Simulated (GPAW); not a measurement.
**Near-edge structure at the As K edge of As on a P site in P**

Aim: near-edge spectra at the defect, next to it and farther off in As on a P site in P.

Calculated with GPAW 26.7.0; X-ray absorption from dipole matrix elements to empty bands, plane-wave PAW PBE.

This is a report of a sequence of runs, with most program output left out.

**1. The structure**

The cell holds 16 atoms: 1 As and 15 P. Cell: a = 7.029 Å, b = 7.029 Å, c = 7.227 Å, α = 67.8°, β = 112.2°, γ = 102.9°. It derives from P. As on a P site, neutral, in a 16-site supercell of P.

Structure file:

```
As P
1.0
    -1.65820    5.24200   -4.37930
     1.65820   -5.24200   -4.37930
    -4.97460   -5.24200    0.00000
As P
1 15
Direct
  0.74155 0.83913 0.69919
  0.24155 0.33913 0.69919
  0.99155 0.58913 0.19919
  0.49156 0.08912 0.19919
  0.71413 0.36656 0.55081
  0.21413 0.86655 0.55081
  0.96413 0.11656 0.05081
  0.46413 0.61655 0.05081
  0.50845 0.91087 0.80081
  0.00844 0.41087 0.80081
  0.75845 0.66087 0.30081
  0.25844 0.16087 0.30081
  0.53587 0.38344 0.94919
  0.03587 0.88345 0.94919
  0.78587 0.13345 0.44919
  0.28587 0.63345 0.44919
```

**2. Relaxation**

The cell was built by hand, so its atoms are relaxed first: near-edge features follow bond lengths closely.

Contents of relax.py:

```python
import numpy as np
from ase import Atoms
from ase.parallel import parprint, paropen
from gpaw import GPAW, PW, FermiDirac, Mixer, MixerDif, setup_paths
from ase.optimize import BFGS

atoms = Atoms('AsP15',
    cell=[[-1.6582, 5.242, -4.3793],
     [1.6582, -5.242, -4.3793],
     [-4.9746, -5.242, 0]],
    scaled_positions=[[0.741555, 0.839125, 0.69919],
     [0.241555, 0.339125, 0.69919],
     [0.991555, 0.589125, 0.19919],
     [0.491555, 0.089125, 0.19919],
     [0.714125, 0.366555, 0.55081],
     [0.214125, 0.866555, 0.55081],
     [0.964125, 0.116555, 0.05081],
     [0.464125, 0.616555, 0.05081],
     [0.508445, 0.910875, 0.80081],
     [0.008445, 0.410875, 0.80081],
     [0.758445, 0.660875, 0.30081],
     [0.258445, 0.160875, 0.30081],
     [0.535875, 0.383445, 0.94919],
     [0.035875, 0.883445, 0.94919],
     [0.785875, 0.133445, 0.44919],
     [0.285875, 0.633445, 0.44919]],
    pbc=True)
atoms.calc = GPAW(legacy_gpaw=True, mode=PW(400, force_complex_dtype=True), xc='PBE', setups={},
    kpts={'size': (3, 3, 3), 'gamma': True}, occupations=FermiDirac(0.08),
    charge=0, mixer=Mixer(0.1, 5, 50), maxiter=150,
    convergence={'density': 0.0001, 'eigenstates': 1e-6}, txt='relax.txt')
steps = []
opt = BFGS(atoms, logfile='-')
opt.attach(lambda: steps.append([atoms.get_potential_energy(), float(np.linalg.norm(atoms.get_forces(), axis=1).max())]))
done = opt.run(fmax=0.06, steps=35)
out = dict(done=bool(done), steps=steps, frac=atoms.get_scaled_positions().tolist())
import json
with paropen('out.json', 'w') as f:
    json.dump(out, f)
```

The run is started by

```sh
OMP_NUM_THREADS=1 mpirun -n 4 gpaw python relax.py
```

Elapsed: 3.3 min, on 4 MPI ranks of Arm Neoverse V2, shared host; peak memory 0.29 GiB; 13 min of CPU time.

In 9 steps the energy fell by 321 meV (energies extrapolated to zero smearing) and the largest force to 0.049 eV/Å. Atom 1 (As; the text counts from 1, the script from 0) is among those that moved most, by 0.13 Å.

**3. Ground state of the crystal**

A plain self-consistent run shows whether there is a gap, which decides the set-up of the core-hole run.

Contents of scf.py:

```python
import numpy as np
from ase import Atoms
from ase.parallel import parprint, paropen
from gpaw import GPAW, PW, FermiDirac, Mixer, MixerDif, setup_paths
from gpaw.test import gen
setup_paths.insert(0, '.')
gen('As', name='nch1s', xcname='PBE', corehole=(1, 0, 0), write_xml=True)
from gpaw.mpi import world
world.barrier()

atoms = Atoms('AsP15',
    cell=[[-1.6582, 5.242, -4.3793],
     [1.6582, -5.242, -4.3793],
     [-4.9746, -5.242, 0]],
    scaled_positions=[[0.7433592, 0.8239009, 0.6936398],
     [0.2405591, 0.3372602, 0.6988794],
     [0.9940795, 0.5892215, 0.2004362],
     [0.4918006, 0.0908322, 0.1977892],
     [0.7133168, 0.3665525, 0.5498373],
     [0.208358, 0.8668166, 0.5508002],
     [0.9641535, 0.1157486, 0.0519115],
     [0.4593127, 0.615025, 0.0535785],
     [0.5014049, 0.9112772, 0.8032799],
     [0.0080811, 0.4112764, 0.8012735],
     [0.7571955, 0.6635312, 0.2999288],
     [0.2583919, 0.1631123, 0.3032626],
     [0.5341176, 0.3848359, 0.9477638],
     [0.0495681, 0.8841562, 0.9572007],
     [0.7901114, 0.1433, 0.4387167],
     [0.286161, 0.6332097, 0.4517384]],
    pbc=True)
atoms.calc = calc = GPAW(legacy_gpaw=True, mode=PW(400, force_complex_dtype=True), xc='PBE', setups={0: 'nch1s'},
    kpts={'size': (2, 2, 2), 'gamma': True}, occupations=FermiDirac(0.05),
    charge=0, mixer=Mixer(0.1, 5, 50), maxiter=150,
    convergence={'density': 0.0001, 'eigenstates': 1e-6}, txt='scf.txt')
energy = atoms.get_potential_energy() + calc.get_reference_energy()
ef = calc.get_fermi_level()
out = dict(energy=energy, fermi=ef, forces=atoms.get_forces().tolist())
parprint(f'all-electron energy {energy:.4f} eV, Fermi level {ef:.4f} eV')
ev = np.array([[calc.get_eigenvalues(k, s) for k in range(len(calc.get_ibz_k_points()))] for s in range(calc.get_number_of_spins())])
out['homo'], out['lumo'], out['counts'] = ev[ev < ef].max(), ev[ev > ef].min(), sorted(set((ev < ef).sum((0, 2)).tolist()))
out['filled'] = (ev[:, 0] < ef).sum(1).tolist()
import json
with paropen('out.json', 'w') as f:
    json.dump(out, f)
```

The run is started by

```sh
OMP_NUM_THREADS=1 mpirun -n 4 gpaw python scf.py
```

Elapsed: 18 s, on 4 MPI ranks; peak memory 0.28 GiB; 73 s of CPU time.

The mesh shows a gap of 0.49 eV. The excited electron is kept all the same, which keeps the cell neutral.

**4. Cell without a hole, the energy reference**

The photon energy needs a difference of total energies, so the cell and mesh of the coming hole run are first run without a hole.

scf.py, as its differences from that of step 3:

```diff
@@ -32,3 +32,3 @@
 atoms.calc = calc = GPAW(legacy_gpaw=True, mode=PW(400, force_complex_dtype=True), xc='PBE', setups={0: 'nch1s'},
-    kpts={'size': (2, 2, 2), 'gamma': True}, occupations=FermiDirac(0.05),
+    kpts={'size': (2, 2, 2), 'gamma': True}, occupations=FermiDirac(0.02),
     charge=0, mixer=Mixer(0.1, 5, 50), maxiter=150,
```

Run time: 19 s. Hardware: 4 MPI ranks; peak memory 0.28 GiB; 77 s of CPU time.

Reference energy: -201131.047 eV with the cores included.

**5. Spectrum with XCH, As atom 1**

The holes are 7.0 Å apart. In GPAW the data set carries the hole's charge, so charge=0 means a charged cell and charge=-1 a neutral one. The excited electron is kept in the cell, where it fills the lowest empty states and screens the hole. After the field has converged, empty bands are computed with the density fixed and the dipole matrix elements are summed.

The absorber has 2 P at 2.35 Å and 1 P at 2.40 Å (distorted pyramidal; the defect atom itself).

Contents of xas.py:

```python
import numpy as np
from ase import Atoms
from ase.parallel import parprint, paropen
from gpaw import GPAW, PW, FermiDirac, Mixer, MixerDif, setup_paths
from gpaw.test import gen
setup_paths.insert(0, '.')
gen('As', name='fch1s', xcname='PBE', corehole=(1, 0, 1), write_xml=True)
from gpaw.mpi import world
world.barrier()

atoms = Atoms('AsP15',
    cell=[[-1.6582, 5.242, -4.3793],
     [1.6582, -5.242, -4.3793],
     [-4.9746, -5.242, 0]],
    scaled_positions=[[0.7433592, 0.8239009, 0.6936398],
     [0.2405591, 0.3372602, 0.6988794],
     [0.9940795, 0.5892215, 0.2004362],
     [0.4918006, 0.0908322, 0.1977892],
     [0.7133168, 0.3665525, 0.5498373],
     [0.208358, 0.8668166, 0.5508002],
     [0.9641535, 0.1157486, 0.0519115],
     [0.4593127, 0.615025, 0.0535785],
     [0.5014049, 0.9112772, 0.8032799],
     [0.0080811, 0.4112764, 0.8012735],
     [0.7571955, 0.6635312, 0.2999288],
     [0.2583919, 0.1631123, 0.3032626],
     [0.5341176, 0.3848359, 0.9477638],
     [0.0495681, 0.8841562, 0.9572007],
     [0.7901114, 0.1433, 0.4387167],
     [0.286161, 0.6332097, 0.4517384]],
    pbc=True)
atoms.calc = calc = GPAW(legacy_gpaw=True, mode=PW(400, force_complex_dtype=True), xc='PBE', setups={0: 'fch1s'},
    kpts={'size': (2, 2, 2), 'gamma': True}, occupations=FermiDirac(0.04),
    charge=-1, mixer=Mixer(0.1, 5, 50), maxiter=150,
    convergence={'density': 0.0001, 'eigenstates': 1e-6}, txt='scf.txt')
energy = atoms.get_potential_energy() + calc.get_reference_energy()
ef = calc.get_fermi_level()
out = dict(energy=energy, fermi=ef, forces=atoms.get_forces().tolist())
parprint(f'all-electron energy {energy:.4f} eV, Fermi level {ef:.4f} eV')
ev = np.array([[calc.get_eigenvalues(k, s) for k in range(len(calc.get_ibz_k_points()))] for s in range(calc.get_number_of_spins())])
out['homo'], out['lumo'], out['counts'] = ev[ev < ef].max(), ev[ev > ef].min(), sorted(set((ev < ef).sum((0, 2)).tolist()))
out['filled'] = (ev[:, 0] < ef).sum(1).tolist()

from ase.units import Ha
from gpaw.xas import dipole_matrix_elements
nb = int(calc.get_number_of_electrons() / 2) + 143
top, nb = nb, nb + 8 + nb // 12
nscf = calc.fixed_density(kpts={'size': (2, 2, 2), 'gamma': True}, nbands=nb,
    convergence={'bands': top, 'eigenstates': 5e-3}, maxiter=60, txt='nscf.txt')
cell = atoms.cell.array
ops = [cell.T @ U.T @ np.linalg.inv(cell.T) for U in nscf.wfs.kd.symmetry.op_scc]
filled = [40]  # bands filled in the ground state, by spin
E = np.arange(-6, 28, 0.1)
fwhm = np.interp(E, [4, 25], [2.14, 3.5])
Y, X, zero, highest = 0, 0, 1e9, 1e9
for spin in range(nscf.get_number_of_spins()):
    wfs = nscf.wfs
    mine = wfs.bd.get_slice()  # this rank's bands
    A = dipole_matrix_elements(wfs.setups[0])
    eps = np.zeros((wfs.kd.nibzkpts, nb))
    d = np.zeros((3, A.shape[1], wfs.kd.nibzkpts, nb), complex)
    for kpt in wfs.kpt_u:
        if kpt.s == spin and 0 in kpt.P_ani:
            eps[kpt.k, mine] = kpt.eps_n * Ha
            d[:, :, kpt.k, mine] = (kpt.weight * wfs.nspins / 2) ** 0.5 * np.inner(A, kpt.P_ani[0])
    world.sum(eps)
    world.sum(d)
    T = np.einsum('amkn,bmkn->abkn', d, d.conj()).real
    T = sum(np.einsum('ai,ijkn,bj->abkn', R, T, R) for R in ops) / len(ops)
    empty = np.ones_like(eps, bool) & (np.arange(nb) >= filled[spin])
    zero, highest = min(zero, eps[empty].min()), min(highest, eps[:, top - 1].min())
    lines = [(eps, T, empty)] if spin == 0 else lines + [(eps, T, empty)]
for eps, T, empty in lines:
    f = np.einsum('aakn->akn', T).reshape(3, -1)
    x = eps.ravel() - zero
    w = np.interp(x, E, fwhm) / 2.35482
    g = np.exp(-0.5 * ((E[:, None] - x) / w) ** 2) / (w * (2 * np.pi) ** 0.5)
    Y = Y + (f * empty.ravel()) @ g.T
    X = X + (f * ~empty.ravel()) @ g.T
out.update(E=E.round(2).tolist(), xas=Y.tolist(), xes=X.tolist(), zero=zero, valid=highest - zero, nk=len(eps), nb=nb)
for i in range(0, len(E), 10):
    parprint(f'{E[i]:7.2f}', *(f'{v:10.3e}' for v in Y[:, i]))
import json
with paropen('out.json', 'w') as f:
    json.dump(out, f)
```

The run is started by

```sh
OMP_NUM_THREADS=1 mpirun -n 4 gpaw python xas.py
```

The job ended after 74 s (4 MPI ranks; peak memory 0.4 GiB; 4.9 min of CPU time).

The As K spectrum, As atom 1, excited-electron core hole (neutral cell) (energy from the bottom of the conduction band, which holds the excited electron; intensity scaled to a mean of 1 over the first 20 eV):

```
E (eV)  isotropic  ε ∥ x  ε ∥ y  ε ∥ z
  -2.0       0.03   0.04   0.03   0.02
  -1.5       0.11   0.14   0.11   0.09
  -1.0       0.31   0.37   0.29   0.25
  -0.5       0.68   0.80   0.64   0.60
   0.0       1.19   1.37   1.11   1.10
   0.5       1.73   1.94   1.57   1.67
   1.0       2.12   2.34   1.88   2.13
   1.5       2.25   2.49   1.93   2.34
   2.0       2.16   2.40   1.80   2.28
   2.5       1.89   2.07   1.58   2.01
   3.0       1.54   1.61   1.37   1.64
   3.5       1.23   1.18   1.21   1.31
   4.0       1.02   0.92   1.07   1.08
   4.5       0.91   0.84   0.94   0.94
   5.0       0.83   0.83   0.82   0.86
   5.5       0.78   0.81   0.75   0.78
   6.0       0.75   0.77   0.75   0.73
   6.5       0.74   0.74   0.76   0.73
   7.0       0.75   0.74   0.75   0.76
   7.5       0.73   0.73   0.70   0.78
   8.0       0.70   0.70   0.65   0.76
   8.5       0.66   0.65   0.63   0.70
   9.0       0.63   0.61   0.64   0.65
   9.5       0.63   0.60   0.67   0.61
  10.0       0.65   0.62   0.72   0.61
  10.5       0.69   0.66   0.79   0.63
  11.0       0.75   0.73   0.86   0.66
  11.5       0.80   0.80   0.91   0.70
  12.0       0.85   0.86   0.94   0.74
  12.5       0.89   0.91   0.95   0.79
  13.0       0.92   0.94   0.95   0.85
  13.5       0.93   0.96   0.93   0.90
  14.0       0.93   0.97   0.88   0.94
  14.5       0.91   0.95   0.82   0.96
  15.0       0.88   0.90   0.76   0.97
  15.5       0.84   0.84   0.72   0.97
  16.0       0.82   0.78   0.72   0.96
  16.5       0.81   0.76   0.74   0.93
  17.0       0.81   0.78   0.78   0.89
  17.5       0.83   0.83   0.82   0.85
  18.0       0.86   0.89   0.87   0.82
  18.5       0.88   0.94   0.90   0.81
  19.0       0.90   0.96   0.92   0.82
  19.5       0.91   0.96   0.92   0.84
  20.0       0.90   0.94   0.90   0.86
  20.5       0.88   0.90   0.87   0.86
  21.0       0.85   0.87   0.84   0.85
  21.5       0.83   0.83   0.82   0.82
  22.0       0.80   0.80   0.81   0.78
  22.5       0.77   0.78   0.80   0.73
  23.0       0.74   0.75   0.78   0.68
```

Main maxima below 22 eV (height): 1.6 eV (2.26), 13.6 eV (0.93) and 19.4 eV (0.91). A K edge sees empty p states on the absorber.

The energy difference (zero at 11903 eV) isn't read as a photon energy: for so heavy an absorber the terms left out (the hole's spin, the functional's error) amount to tens of eV or more.

**6. Reference energy of the cell**

The absorbing element, whose data set is made anew, changes for the next run, so it gets a reference energy of its own.

scf.py, as its differences from that of step 4:

```diff
@@ -6,3 +6,3 @@
 setup_paths.insert(0, '.')
-gen('As', name='nch1s', xcname='PBE', corehole=(1, 0, 0), write_xml=True)
+gen('P', name='nch1s', xcname='PBE', corehole=(1, 0, 0), write_xml=True)
 from gpaw.mpi import world
@@ -31,3 +31,3 @@
     pbc=True)
-atoms.calc = calc = GPAW(legacy_gpaw=True, mode=PW(400, force_complex_dtype=True), xc='PBE', setups={0: 'nch1s'},
+atoms.calc = calc = GPAW(legacy_gpaw=True, mode=PW(400, force_complex_dtype=True), xc='PBE', setups={14: 'nch1s'},
     kpts={'size': (2, 2, 2), 'gamma': True}, occupations=FermiDirac(0.02),
```

The run is started by

```sh
OMP_NUM_THREADS=1 mpirun -n 4 gpaw python scf.py
```

Elapsed: 19 s, on 4 MPI ranks; peak memory 0.28 GiB; 77 s of CPU time.

Reference energy: -201131.047 eV with the cores included.

**7. Spectrum with XCH, P atom 15**

The holes are 7.0 Å apart. The excited electron is kept in the cell, where it fills the lowest empty states and screens the hole. After the field has converged, empty bands are computed with the density fixed and the dipole matrix elements are summed.

The absorber has 1 P at 2.22 Å, 1 P at 2.25 Å and 1 As at 2.35 Å (distorted pyramidal; 2.4 Å from the defect atom).

xas.py, as its differences from that of step 5:

```diff
@@ -6,3 +6,3 @@
 setup_paths.insert(0, '.')
-gen('As', name='fch1s', xcname='PBE', corehole=(1, 0, 1), write_xml=True)
+gen('P', name='fch1s', xcname='PBE', corehole=(1, 0, 1), write_xml=True)
 from gpaw.mpi import world
@@ -31,3 +31,3 @@
     pbc=True)
-atoms.calc = calc = GPAW(legacy_gpaw=True, mode=PW(400, force_complex_dtype=True), xc='PBE', setups={0: 'fch1s'},
+atoms.calc = calc = GPAW(legacy_gpaw=True, mode=PW(400, force_complex_dtype=True), xc='PBE', setups={14: 'fch1s'},
     kpts={'size': (2, 2, 2), 'gamma': True}, occupations=FermiDirac(0.04),
@@ -53,3 +53,3 @@
 E = np.arange(-6, 28, 0.1)
-fwhm = np.interp(E, [4, 25], [2.14, 3.5])
+fwhm = np.interp(E, [4, 25], [0.9, 3.5])
 Y, X, zero, highest = 0, 0, 1e9, 1e9
@@ -58,3 +58,3 @@
     mine = wfs.bd.get_slice()  # this rank's bands
-    A = dipole_matrix_elements(wfs.setups[0])
+    A = dipole_matrix_elements(wfs.setups[14])
     eps = np.zeros((wfs.kd.nibzkpts, nb))
@@ -62,5 +62,5 @@
     for kpt in wfs.kpt_u:
-        if kpt.s == spin and 0 in kpt.P_ani:
+        if kpt.s == spin and 14 in kpt.P_ani:
             eps[kpt.k, mine] = kpt.eps_n * Ha
-            d[:, :, kpt.k, mine] = (kpt.weight * wfs.nspins / 2) ** 0.5 * np.inner(A, kpt.P_ani[0])
+            d[:, :, kpt.k, mine] = (kpt.weight * wfs.nspins / 2) ** 0.5 * np.inner(A, kpt.P_ani[14])
     world.sum(eps)
```

The run is started by

```sh
OMP_NUM_THREADS=1 mpirun -n 4 gpaw python xas.py
```

Elapsed: 72 s, on 4 MPI ranks; peak memory 0.4 GiB.

The P K spectrum, P atom 15, excited-electron core hole (neutral cell) (energy from the bottom of the conduction band, which holds the excited electron; intensity scaled to a mean of 1 over the first 20 eV):

```
E (eV)  isotropic  ε ∥ x  ε ∥ y  ε ∥ z
  -2.0       0.00   0.00   0.00   0.00
  -1.5       0.00   0.00   0.00   0.00
  -1.0       0.01   0.01   0.01   0.00
  -0.5       0.18   0.24   0.19   0.10
   0.0       0.98   1.32   0.83   0.80
   0.5       1.96   2.48   1.50   1.91
   1.0       2.59   2.71   2.36   2.72
   1.5       2.64   2.79   2.27   2.84
   2.0       2.50   3.14   1.73   2.63
   2.5       1.94   2.24   1.70   1.87
   3.0       1.21   1.21   1.35   1.08
   3.5       0.89   0.61   1.07   0.98
   4.0       0.95   0.54   1.44   0.88
   4.5       1.01   0.93   1.16   0.93
   5.0       0.85   1.06   0.53   0.96
   5.5       0.67   0.75   0.48   0.79
   6.0       0.63   0.56   0.77   0.56
   6.5       0.73   0.71   0.84   0.64
   7.0       0.82   0.87   0.70   0.88
   7.5       0.77   0.82   0.57   0.91
   8.0       0.65   0.65   0.52   0.76
   8.5       0.58   0.55   0.55   0.65
   9.0       0.59   0.54   0.62   0.60
   9.5       0.61   0.55   0.71   0.55
  10.0       0.64   0.59   0.79   0.55
  10.5       0.72   0.69   0.89   0.59
  11.0       0.82   0.80   1.00   0.65
  11.5       0.87   0.85   1.05   0.71
  12.0       0.87   0.82   1.01   0.78
  12.5       0.86   0.79   0.95   0.84
  13.0       0.86   0.79   0.92   0.88
  13.5       0.87   0.83   0.90   0.89
  14.0       0.87   0.89   0.83   0.89
  14.5       0.85   0.92   0.73   0.89
  15.0       0.81   0.89   0.65   0.89
  15.5       0.78   0.82   0.61   0.90
  16.0       0.76   0.77   0.64   0.88
  16.5       0.77   0.75   0.71   0.84
  17.0       0.79   0.77   0.80   0.79
  17.5       0.82   0.82   0.89   0.74
  18.0       0.85   0.86   0.96   0.73
  18.5       0.87   0.88   1.00   0.74
  19.0       0.88   0.87   0.99   0.77
  19.5       0.86   0.84   0.95   0.79
  20.0       0.83   0.79   0.90   0.80
  20.5       0.80   0.76   0.85   0.80
  21.0       0.78   0.74   0.80   0.79
  21.5       0.76   0.74   0.77   0.77
  22.0       0.73   0.73   0.74   0.73
  22.5       0.71   0.72   0.70   0.70
  23.0       0.67   0.69   0.66   0.66
  23.5       0.64   0.66   0.62   0.64
```

Main maxima below 22 eV (height): 1.2 eV (2.69), 4.4 eV (1.01), 7.1 eV (0.82), 11.7 eV (0.88) and 18.8 eV (0.88). 

The total-energy difference is 2156.29 eV. One term is added: -15.96 eV, since the hole is spin-paired here and a spin-polarised one costs that much less in the free atom (computed apart). The photon energy is then 2140.33 eV. The functional leaves an error of a few eV in such absolute values.

(Continued in part 2 of 2.)

[Logs are printed without paths, hosts, clocks, repeated set-up lines and the standing remarks that a program may print on its own settings, such as how far it seeks lower states.]

[Hosts, paths, dates, database ids (printed as entryN), source tags and the programs' standing remarks are cut or masked in the printed files.]

[Lists of maxima count a maximum above −3 eV only where it reaches 4 % of the highest in the window and stands out from its surroundings by 2 % of it (1.5 % where it reaches 55 %); shoulders and weaker maxima are passed over, and of the rest the first, up to two pre-edge ones and the few strongest are named.]
